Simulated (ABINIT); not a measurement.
## SrCl2 (Fm-3m): G0W0 in ABINIT against the k mesh

How does the gap of SrCl2 (Fm-3m) converge in the k mesh?

Main program and level: ABINIT 10.8.3; PBE and many-body steps on it, plane waves.

Most raw output is cut from this account.

## Step 1: Set-up

It takes space group Fm-3m (No. 225, cubic). The conventional cell has a = 6.977 Å, b = 6.977 Å, c = 6.977 Å, α = 90.00°, β = 90.00°, γ = 90.00°. Sr has 8 Cl at 3.02 Å nearest. Cl has 4 Sr at 3.02 Å nearest. Farther neighbours and most contacts between anions are not listed.

As a file:

```cif
data_structure
_symmetry_space_group_name_H-M 'Fm-3m'
_symmetry_Int_Tables_number 225
_cell_length_a 6.9767
_cell_length_b 6.9767
_cell_length_c 6.9767
_cell_angle_alpha 90.000
_cell_angle_beta 90.000
_cell_angle_gamma 90.000
_cell_volume 339.59
loop_
_atom_site_label
_atom_site_type_symbol
_atom_site_symmetry_multiplicity
_atom_site_Wyckoff_symbol
_atom_site_fract_x
_atom_site_fract_y
_atom_site_fract_z
_atom_site_occupancy
Sr1 Sr 4 a 0.00000 0.00000 0.00000 1
Cl1 Cl 8 c 0.25000 0.75000 0.75000 1
```

The cell and positions come from the Crystallography Open Database and are kept as given unless a step says otherwise.

## Step 2: Empty states on the mesh, 2×2×2 mesh, 157 bands

This step: ABINIT 10.8.3; DFT, PBE, plane waves, norm-conserving pseudopotentials.

The sums over transitions need many empty states on a uniform mesh; this step solves for them.

run.abi reads:

```
acell 3*1.0 Angstrom
rprim 
  -0.000000000000 3.488350000000 3.488350000000
  3.488350000000 -0.000000000000 3.488350000000
  3.488350000000 3.488350000000 -0.000000000000
ntypat 2
znucl 38 17
natom 3
typat 1 2 2
xred 
  0.000000000000 0.000000000000 0.000000000000
  0.250000000000 0.250000000000 0.250000000000
  0.750000000000 0.750000000000 0.750000000000
pp_dirpath "pseudos"
pseudos "Sr.upf, Cl.upf"
ecut 28
ngkpt 2 2 2
nshiftk 1
shiftk 0 0 0
kptopt 1
chksymbreak 0
irdden 1
istwfk *1
nband 157
prtvol 0
optdriver 6
gwr_task "HDIAGO"
paral_kgb 0
occopt 1
indata_prefix "in"
outdata_prefix "out"
tmpdata_prefix "tmp"
```

The run is started by

```sh
$ OMP_NUM_THREADS=1 mpirun -n 4 abinit run.abi > log
```

Elapsed: 50 s, on 4 MPI ranks of Arm Neoverse V1, shared host; peak memory 3.4 GiB.

Numbers from this step:

* gap: 5.343 eV
* k of the valence top: 0.5, 0.5, 0
* k of the conduction bottom: 0, 0, 0
* least direct gap: 5.512 eV
* k points computed: 3
* lowest point of the top converged band, above the valence top: 73.8968 eV

On this mesh the gap is 5.343 eV.

The density comes from a self-consistent run that is not shown.

## Step 3: Empty states on the mesh, 1×1×1 mesh, 50 bands

run.abi: that of step 2 with these lines changed.

```diff
@@ -16,3 +16,3 @@
 ecut 28
-ngkpt 2 2 2
+ngkpt 1 1 1
 nshiftk 1
@@ -21,10 +21,10 @@
 chksymbreak 0
+iscf -2
 irdden 1
 istwfk *1
-nband 157
+nband 50
+nbdbuf 4
+tolwfr 1e-09
+nstep 60
 prtvol 0
-optdriver 6
-gwr_task "HDIAGO"
-paral_kgb 0
-occopt 1
 indata_prefix "in"
```

Wall time 6.9 s (4 MPI ranks); peak memory 0.26 GiB.

Numbers from this step:

* gap: 5.677 eV
* k of the valence top: 0, 0, 0
* k of the conduction bottom: 0, 0, 0
* least direct gap: 5.677 eV
* k points computed: 1
* lowest point of the top converged band, above the valence top: 29.80 eV

On this mesh the gap is 5.677 eV.

## Step 4: Empty states on the mesh, 4×4×4 mesh, 50 bands

run.abi: that of step 3 with these lines changed.

```diff
@@ -16,3 +16,3 @@
 ecut 28
-ngkpt 1 1 1
+ngkpt 4 4 4
 nshiftk 1
```

It took 12 s on 4 MPI ranks; peak memory 0.29 GiB; 50 s of CPU time.

Numbers from this step:

```yaml
gap: 5.343 eV
k_of_the_valence_top: 0.5, 0.5, 0
k_of_the_conduction_bottom: 0, 0, 0
least_direct_gap: 5.512 eV
k_points_computed: 8
lowest_point_of_the_top_converged_band_above_the_valence_top: 26.94 eV
```

On this mesh the gap is 5.343 eV.

## Step 5: Screening, 1×1×1 mesh, 46 bands, screening to 106.1 eV

The RPA dielectric matrix is built and inverted for each q.

This step: RPA screening on PBE, plane waves, norm-conserving pseudopotentials.

run.abi: that of step 4 with these lines changed.

```diff
@@ -16,3 +16,3 @@
 ecut 28
-ngkpt 4 4 4
+ngkpt 1 1 1
 nshiftk 1
@@ -21,10 +21,11 @@
 chksymbreak 0
-iscf -2
-irdden 1
 istwfk *1
-nband 50
-nbdbuf 4
-tolwfr 1e-09
-nstep 60
-prtvol 0
+occopt 1
+irdwfk 1
+optdriver 3
+nband 46
+ecuteps 3.9
+inclvkb 2
+awtr 1
+symchi 1
 indata_prefix "in"
```

Wall time 2.5 s (4 MPI ranks); peak memory 0.11 GiB.

Numbers from this step:

- ε∞ with local fields, on this mesh, along the program's q direction: 4.496
- the same without local fields: 5.106
- plasma frequency: 19.74 eV
- plane waves in the screening matrix: 181

Local fields lower ε∞ by 12 %. On a Γ-centred mesh this coarse the value itself is usually too large, while a short band sum pulls it down.

## Step 6: 1×1×1

This step: G0W0 on PBE, plane waves, norm-conserving pseudopotentials.

run.abi: that of step 5 with these lines changed.

```diff
@@ -24,8 +24,15 @@
 irdwfk 1
-optdriver 3
+optdriver 4
 nband 46
+gwcalctyp 0
+ecutsigx 28
+symsigma 1
+nkptgw 1
+kptgw 
+  0.0000000000 0.0000000000 0.0000000000
+bdgw 
+  10 15
 ecuteps 3.9
-inclvkb 2
-awtr 1
-symchi 1
+irdscr 1
+ppmodel 1
 indata_prefix "in"
```

The job ended after 2.6 s (4 MPI ranks; peak memory 0.13 GiB).

Numbers from this step:

| Property | Result |
| --- | --- |
| G0W0 gap on the points computed | 6.786 eV |
| starting gap on the mesh | 5.677 eV |
| k of the valence top | 0, 0, 0 |
| k of the conduction bottom | 0, 0, 0 |
| Z at the valence top | 0.772 |
| Z at the conduction bottom | 0.81 |
| least direct G0W0 gap on the computed points | 6.786 eV |

## Step 7: Screening, 2×2×2 mesh, 46 bands, screening to 106.1 eV

This step: RPA screening on PBE, plane waves, norm-conserving pseudopotentials.

run.abi: that of step 6 with these lines changed.

```diff
@@ -16,3 +16,3 @@
 ecut 28
-ngkpt 1 1 1
+ngkpt 2 2 2
 nshiftk 1
@@ -24,15 +24,8 @@
 irdwfk 1
-optdriver 4
+optdriver 3
 nband 46
-gwcalctyp 0
-ecutsigx 28
-symsigma 1
-nkptgw 1
-kptgw 
-  0.0000000000 0.0000000000 0.0000000000
-bdgw 
-  10 15
 ecuteps 3.9
-irdscr 1
-ppmodel 1
+inclvkb 2
+awtr 1
+symchi 1
 indata_prefix "in"
```

It took 3.5 s on 4 MPI ranks; peak memory 0.49 GiB.

Numbers from this step:

```yaml
eps_infinity_with_local_fields_on_this_mesh_along_the_program_s_q_direction: 2.888
the_same_without_local_fields: 3.397
plasma_frequency: 19.74 eV
plane_waves_in_the_screening_matrix: 181
```

## Step 8: 2×2×2

The self-energy is evaluated for the states that the input lists, and the levels follow from it, in one-shot runs by the linearised quasiparticle equation.

This step: G0W0 on PBE, plane waves, norm-conserving pseudopotentials.

run.abi: that of step 7 with these lines changed.

```diff
@@ -24,8 +24,17 @@
 irdwfk 1
-optdriver 3
+optdriver 4
 nband 46
+gwcalctyp 0
+ecutsigx 28
+symsigma 1
+nkptgw 2
+kptgw 
+  0.5000000000 0.5000000000 0.0000000000
+  0.0000000000 0.0000000000 0.0000000000
+bdgw 
+  10 14
+  10 15
 ecuteps 3.9
-inclvkb 2
-awtr 1
-symchi 1
+irdscr 1
+ppmodel 1
 indata_prefix "in"
```

Elapsed: 3.6 s, on 4 MPI ranks; peak memory 0.57 GiB; 14 s of CPU time.

Numbers from this step:

* G0W0 gap on the points computed: 7.217 eV
* starting gap on the mesh: 5.343 eV
* k of the valence top: 0.5, 0.5, 0
* k of the conduction bottom: 0, 0, 0
* Z at the valence top: 0.816
* Z at the conduction bottom: 0.867
* least direct G0W0 gap on the computed points: 7.631 eV

The gap on the mesh goes from 5.34 eV to 7.22 eV, a correction of +1.87 eV.

## Step 9: Screening, 4×4×4 mesh, 46 bands, screening to 106.1 eV

This step: RPA screening on PBE, plane waves, norm-conserving pseudopotentials.

run.abi: that of step 8 with these lines changed.

```diff
@@ -16,3 +16,3 @@
 ecut 28
-ngkpt 2 2 2
+ngkpt 4 4 4
 nshiftk 1
@@ -24,17 +24,8 @@
 irdwfk 1
-optdriver 4
+optdriver 3
 nband 46
-gwcalctyp 0
-ecutsigx 28
-symsigma 1
-nkptgw 2
-kptgw 
-  0.5000000000 0.5000000000 0.0000000000
-  0.0000000000 0.0000000000 0.0000000000
-bdgw 
-  10 14
-  10 15
 ecuteps 3.9
-irdscr 1
-ppmodel 1
+inclvkb 2
+awtr 1
+symchi 1
 indata_prefix "in"
```

Wall time 13 s (4 MPI ranks); peak memory 0.76 GiB.

This step gave:

```
ε∞ with local fields, on this mesh, along the program's q direction : 2.719
the same without local fields                                       : 3.220
plasma frequency                                                    : 19.74 eV
plane waves in the screening matrix                                 : 181
```

## Step 10: 4×4×4

This step: G0W0 on PBE, plane waves, norm-conserving pseudopotentials.

run.abi: that of step 9 with these lines changed.

```diff
@@ -24,8 +24,17 @@
 irdwfk 1
-optdriver 3
+optdriver 4
 nband 46
+gwcalctyp 0
+ecutsigx 28
+symsigma 1
+nkptgw 2
+kptgw 
+  0.5000000000 0.5000000000 0.0000000000
+  0.0000000000 0.0000000000 0.0000000000
+bdgw 
+  10 14
+  10 15
 ecuteps 3.9
-inclvkb 2
-awtr 1
-symchi 1
+irdscr 1
+ppmodel 1
 indata_prefix "in"
```

Run time: 5.7 s. Hardware: 4 MPI ranks; peak memory 0.84 GiB.

Numbers from this step:

```yaml
g0w0_gap_on_the_points_computed: 7.418 eV
starting_gap_on_the_mesh: 5.343 eV
k_of_the_valence_top: 0.5, 0.5, 0
k_of_the_conduction_bottom: 0, 0, 0
least_direct_g0w0_gap_on_the_computed_points: 7.822 eV
```

Against the run before, the gap moves by +0.201 eV.

## Step 11: The runs together

Times are wall times on 4 MPI ranks of Arm Neoverse V1, shared host, good to a factor of about two. A run's time includes the screening step that it read.

| run | mesh | bands | screening cutoff (eV) | DFT gap (eV) | gap on the mesh (eV) | direct (eV) | ε∞ used | time |
| --- | --- | --- | --- | --- | --- | --- | --- | --- |
| 1×1×1 | 1×1×1 | 46 | 106.1 | 5.677 | 6.786 | 6.786 | 4.50 | 5.2 s |
| 2×2×2 | 2×2×2 | 46 | 106.1 | 5.343 | 7.217 | 7.631 | 2.89 | 7.1 s |
| 4×4×4 | 4×4×4 | 46 | 106.1 | 5.343 | 7.418 | 7.822 | 2.72 | 19 s |

## Step 12: What came out

| Item | Value |
| --- | --- |
| 1×1×1 | 6.786 eV |
| 2×2×2 | 7.217 eV |
| 4×4×4 | 7.418 eV |
| known limits | not at the basis limit; no spin-orbit coupling; coarse k mesh |

What this shows: The setting moved: k mesh. From 1×1×1 to 4×4×4 the gap moves by +0.63 eV, for 3.7 times the time. The last step still moves it by +0.201 eV. Bands and screening cutoff are coupled, so a series along one setting does not show full convergence. Bands and cutoff are finite, so the gap is not at the basis limit. The miss can reach some tenths of an eV and take either sign; the mesh is an error of its own. The 1×1×1 mesh is coarse for this cell, which bears on the long-range parts of exchange and screening. The many-body steps are scalar-relativistic: spin-orbit coupling is not in them.

[Paths, hosts, dates, memory and timing lines, banners, echoed tables and standing remarks are left out of the program output.]

[Logs are printed without paths, hosts, clocks, repeated set-up lines and the standing remarks that a program may print on its own settings, such as how far it seeks lower states.]

[Runs of the session that timed out or met a known fault of the program may be left out.]

[Hosts, paths, dates, database ids (printed as entryN), source tags and the programs' standing remarks are cut or masked in the printed files.]

[G0W0 gaps are taken among the corrected bands and points alone; a level outside them can change the order at an edge.]

[Where the unnamed code stands beside ABINIT at settings called matched, ABINIT's density can come from a denser mesh and the files from another edition; pairs whose starting gaps differed by over 0.03 eV were left out, so agreement reads better than it is.]
